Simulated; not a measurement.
# Preparing SrAl2S4 (Cccm) as a host crystal

Aim: the runs on the perfect crystal SrAl2S4 (Cccm) that a defect calculation needs first.

Program: an electronic-structure code. Level of theory: plane-wave PAW DFT, PBEsol; single point of the host's primitive cell on a dense mesh, in the first sound run; inputs show where later runs differ. Results are calculated unless marked as measured.

Report form: the programs' logs are mostly left out.

### 1. The structure

Symmetry: Cccm, No. 66, orthorhombic system. The conventional cell has a = 5.917 Å, b = 10.367 Å, c = 10.415 Å, α = 90.00°, β = 90.00°, γ = 90.00°. Nearest to Sr lie 8 S at 3.07 to 3.11 Å. Nearest to Al lie 4 S at 2.25 to 2.29 Å. Nearest to S lie 2 Al at 2.25 to 2.29 Å and 2 Sr at 3.07 Å. Nearest to S lie 2 Al at 2.27 Å and 2 Sr at 3.11 Å. Farther neighbours and most contacts between anions are not listed.

### 2. Primitive cell on a dense mesh

A dense mesh gives the host's converged energy, against which the supercell's sampling is tested.

Input file dense/input.yaml:

```yaml
crystal:
  lattice:
    - [2.9585428158, -5.1834085452, 0.0]
    - [2.9585428158, 5.1834085452, 0.0]
    - [0.0, 0.0, 10.4147745214]
  atoms:
    - { symbol: Sr, position: [0.5, 0.5, 0.25] }
    - { symbol: Sr, position: [0.5, 0.5, 0.75] }
    - { symbol: Al, position: [0.7627812155, 0.2396273629, 0.0] }
    - { symbol: Al, position: [0.2372187845, 0.7603726371, 0.0] }
    - { symbol: Al, position: [0.7603726371, 0.2372187845, 0.5] }
    - { symbol: Al, position: [0.2396273629, 0.7627812155, 0.5] }
    - { symbol: S, position: [0.3527276936, 0.1821343324, 0.0] }
    - { symbol: S, position: [0.6472723064, 0.8178656676, 0.0] }
    - { symbol: S, position: [0.8178656676, 0.6472723064, 0.5] }
    - { symbol: S, position: [0.1821343324, 0.3527276936, 0.5] }
    - { symbol: S, position: [0.5, 0.0, 0.3348619159] }
    - { symbol: S, position: [0.0, 0.5, 0.1651380841] }
    - { symbol: S, position: [0.5, 0.0, 0.6651380841] }
    - { symbol: S, position: [0.0, 0.5, 0.8348619159] }
basis:
  ecutwfc: 420
  xc_grid: 2
hamiltonian:
  xc: pbesol
kpoints:
  mp_grid: { grid: [6, 6, 3] }
scf:
  occupations: { method: fermi_dirac, width: 0.01 }
  max_iter: 80
```

Started as:

```sh
dft run input.yaml --threads 4 --pin off --max-ram 7536MiB --backend cpu --events-out ev --progress --plain --runs-dir out
```

Wall time 2.7 s (4 threads of Intel Xeon 6975P-C (Granite Rapids), shared host); peak memory 0.97 GiB; 10 s of CPU time.

### 3. Self-consistent run

This step: plane-wave PAW DFT, PBEsol; single point of the defect-free supercell, a test of its k-points.

System of this step: SrAl2S4 (Cccm). The cell holds 84 atoms: 12 Sr, 24 Al and 48 S. Its edges and angles: a = 15.733 Å, b = 11.937 Å, c = 10.415 Å, α = 90.0°, β = 90.0°, γ = 78.5°.

Input file pristine.sampling/input.yaml:

```yaml
crystal:
  lattice:
    - [11.834171263, 10.3668170904, 0.0]
    - [-5.9170856315, 10.3668170904, 0.0]
    - [0.0, 0.0, 10.4147745214]
  atoms:
    - { symbol: Sr, position: [0.1666666667, 0.3333333333, 0.25] }
    - { symbol: Sr, position: [0.1666666667, 0.8333333333, 0.25] }
    - { symbol: Sr, position: [0.5, 0.0, 0.25] }
    - { symbol: Sr, position: [0.5, 0.5, 0.25] }
    - { symbol: Sr, position: [0.8333333333, 0.1666666667, 0.25] }
    - { symbol: Sr, position: [0.8333333333, 0.6666666667, 0.25] }
    - { symbol: Sr, position: [0.1666666667, 0.3333333333, 0.75] }
    - { symbol: Sr, position: [0.1666666667, 0.8333333333, 0.75] }
[... 72 atom lines left out ...]
    - { symbol: S, position: [0.5, 0.25, 0.8348619159] }
    - { symbol: S, position: [0.5, 0.75, 0.8348619159] }
    - { symbol: S, position: [0.8333333333, 0.4166666667, 0.8348619159] }
    - { symbol: S, position: [0.8333333333, 0.9166666667, 0.8348619159] }
basis:
  ecutwfc: 420
  xc_grid: 2
hamiltonian:
  xc: pbesol
kpoints:
  mp_grid: { grid: [1, 1, 1] }
scf:
  occupations: { method: fermi_dirac, width: 0.01 }
  max_iter: 80
```

It took 4.5 s on 4 threads; peak memory 2 GiB; 16 s of CPU time.

This step gave:

* energy over dense mesh: 0.01331 eV/atom

### 4. Defect free supercell relaxed from its symmetric sites

This cell, the one that will hold the defects, is built from the relaxed host. Its coarser k-points can move the atoms a little, so it is relaxed from the symmetric sites, as the reference for the test of stability.

This step: plane-wave PAW DFT, PBEsol; relaxation of the defect-free supercell from its symmetric sites.

pristine.symmetric/input.yaml, as its differences from pristine.sampling/input.yaml of step 3:

```diff
@@ -100 +100,12 @@
   max_iter: 80
+output:
+  forces: true
+relax:
+  f_tol: 0.01
+  max_steps: 60
+  escape_saddle: false
+checkpoint:
+  write: "../pristine.symmetric.run"
+  compress: false
+  write_wavefunctions: false
+  write_every: 100000
```

Elapsed: 16 s, on 4 threads; peak memory 2 GiB.

The steps of the relaxation:

```tsv
step	energy less that of the first step (eV)	largest force component (eV/Å)
1	0.0000	0.0656
2	-0.0038	0.0382
3	-0.0060	0.0159
4	-0.0062	0.0044
```

The run keeps the 24 symmetry operations that it works with, so distortions that break them were not tested.

First to last step the energy falls by 0.006 eV; the largest move, 0.007 Å, is that of S55 and 11 other atoms alike.

### 5. Defect free supercell relaxed from displaced atoms

This step: plane-wave PAW DFT, PBEsol; relaxation of the defect-free supercell from random displacements, a test of the host's stability.

pristine.rattled/input.yaml, as its differences from pristine.symmetric/input.yaml of step 4:

```diff
@@ -104,6 +104,6 @@
   f_tol: 0.01
-  max_steps: 60
-  escape_saddle: false
+  max_steps: 120
+  random_displacement: { amplitude: 0.08, seed: 57 }
 checkpoint:
-  write: "../pristine.symmetric.run"
+  write: "../pristine.rattled.run"
   compress: false
```

It took 28 s on 4 threads; peak memory 2.1 GiB; 1.7 min of CPU time.

Relaxation path:

```tsv
step	energy less that of the first step (eV)	largest force component (eV/Å)
1	0.0000	2.3856
2	-2.0044	0.7980
3	-2.5719	0.0429
4	-2.5492	0.1613
5	-2.5765	0.0150
6	-2.5773	0.0065
```

Relaxation step 4 was tried and not accepted.

The relaxation ends 31 meV an atom lower than the displaced start, with a largest force component of 0.0065 eV/Å.

### 6. Summary of results

```json
{"supercell relaxed in its symmetry less the displaced and relaxed one": "0.000 eV", "energy an atom at the zone centre alone less that on the dense mesh": "0.013 eV"}
```

What this shows: Step 5: The energy fell by 2.577 eV from the randomly displaced start; against the sites as typed, S58 ends farthest off, by 0.01 Å, once the mean shift is taken out. The displaced cell ends within 0.01 eV of the symmetric one relaxed in its symmetry, so no lower structure shows in this supercell. All at zero temperature.

[Logs are printed without paths, hosts, clocks, repeated set-up lines and the standing remarks that a program may print on its own settings, such as how far it seeks lower states.]

[Hosts, paths, dates, database ids (printed as entryN), source tags and the programs' standing remarks are cut or masked in the printed files.]

[Runs of the host that timed out are not shown.]

[For some hosts the program warned that the k-mesh of the response run may be too coarse for force constants and the static dielectric constant; such warnings are not always shown.]
